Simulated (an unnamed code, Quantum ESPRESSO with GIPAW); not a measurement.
# LiHS: reducing one 7Li shielding tensor by hand

A GIPAW calculation (PBEsol, plane-wave PAW, Quantum ESPRESSO with GIPAW in a patched development version; no macroscopic shape term) gives this shielding tensor, in ppm and Cartesian axes, for one Li site of LiHS (atom 5; LiS4; site symmetry 1):

```
     80.026        0.009       -1.309
      0.020       77.319        0.612
     -0.634        1.633       77.221
```

The cell is the Pmc2_1 form of a database entry, atoms relaxed, static and at 0 K.

Shifts follow from reference lines fitted to measured solids with this functional and these files. 7Li: δ = (87.45 − σ), zero at aqueous Li+, fitted to 8 measured values, from Li2CO3, Li2O, Li2S, Li2Si2O5, LiBr, LiCl, LiF and LiPF6, with a scatter of 0.96 ppm r.m.s., with σ taken with the shape term of a sphere (8.1 ppm here). Kinds of site that fitted badly were split off after the misses were seen, so the scatter is that of the points kept.

**Task.** Find the isotropic shielding, the principal values, span and skew, and the reduced anisotropy and asymmetry, and turn them into shifts.

1. The isotropic value is a third of the trace: (80.026 + 77.319 + 77.221) / 3 = 78.19 ppm.

2. Line positions depend to first order on the symmetric part alone, (σ + σᵀ)/2. The antisymmetric part, at most 0.51 ppm here, drops out. Less the isotropic value, the symmetric part is

```
      1.837        0.014       -0.972
      0.014       -0.870        1.122
     -0.972        1.122       -0.968
```

3. For this traceless matrix D, let p = tr(D²)/6 = 1.579 and q = det(D)/2 = 0.01027. With φ = arccos(q / p^(3/2)) / 3 = 29.90°, the eigenvalues are 2√p cos(φ + 120°·m): 2.18, 0.00 and -2.17. So σ11 = 76.01, σ22 = 78.18 and σ33 = 80.37 ppm.

4. Span Ω = σ33 − σ11 = 4.35 ppm. Skew κ = 3(σ_iso − σ22)/Ω = 0.00.

5. In the Haeberlen order, zz is the value farthest from σ_iso (80.37), yy the nearest (78.18). The reduced anisotropy is σ_zz − σ_iso = 2.18 ppm and η = (σ_yy − σ_xx)/(σ_zz − σ_iso) = 1.00.

6. On the shift scale δ = (87.45 − σ − 8.14): δ_iso = 1.13 ppm, δ11 = 3.30, δ22 = 1.13, δ33 = -1.05 ppm. From the shielding alone, a static powder pattern of a rigid site has its edges at δ11 and δ33 and its peak at δ22; the quadrupolar coupling of this nucleus reshapes it and can swamp it. The line's scatter, 0.96 ppm, is the least error to expect on δ_iso. The sphere's term is a rough estimate taken as isotropic; its anisotropy can move the principal values by a few ppm, most in hexagonal and trigonal cells, where this build's susceptibility is unreliable.

Measured cost of this study's runs, whether or not they are used above (PBEsol, LiHS, 12 atoms, k-mesh 4×6×3, cutoff 55 Ry), all on 4 MPI ranks of Arm Neoverse N1, shared host:

| program | run | wall time |
| --- | --- | --- |
| Quantum ESPRESSO's pw.x | SCF | 46 s |
| Quantum ESPRESSO's gipaw.x | NMR shieldings | 10 min |

Each time is that of one step. Some steps read the files of earlier runs, which need not all be listed here.

[Banner, clock, file and message-heading lines were taken out of the pw.x and gipaw.x logs.]

[Logs are printed without paths, hosts, clocks, repeated set-up lines and the standing remarks that a program may print on its own settings, such as how far it seeks lower states.]

[Hosts, paths, dates, database ids (printed as entryN), source tags and the programs' standing remarks are cut or masked in the printed files.]

[This study's Quantum ESPRESSO runs used a patched development version (8.0dev).]
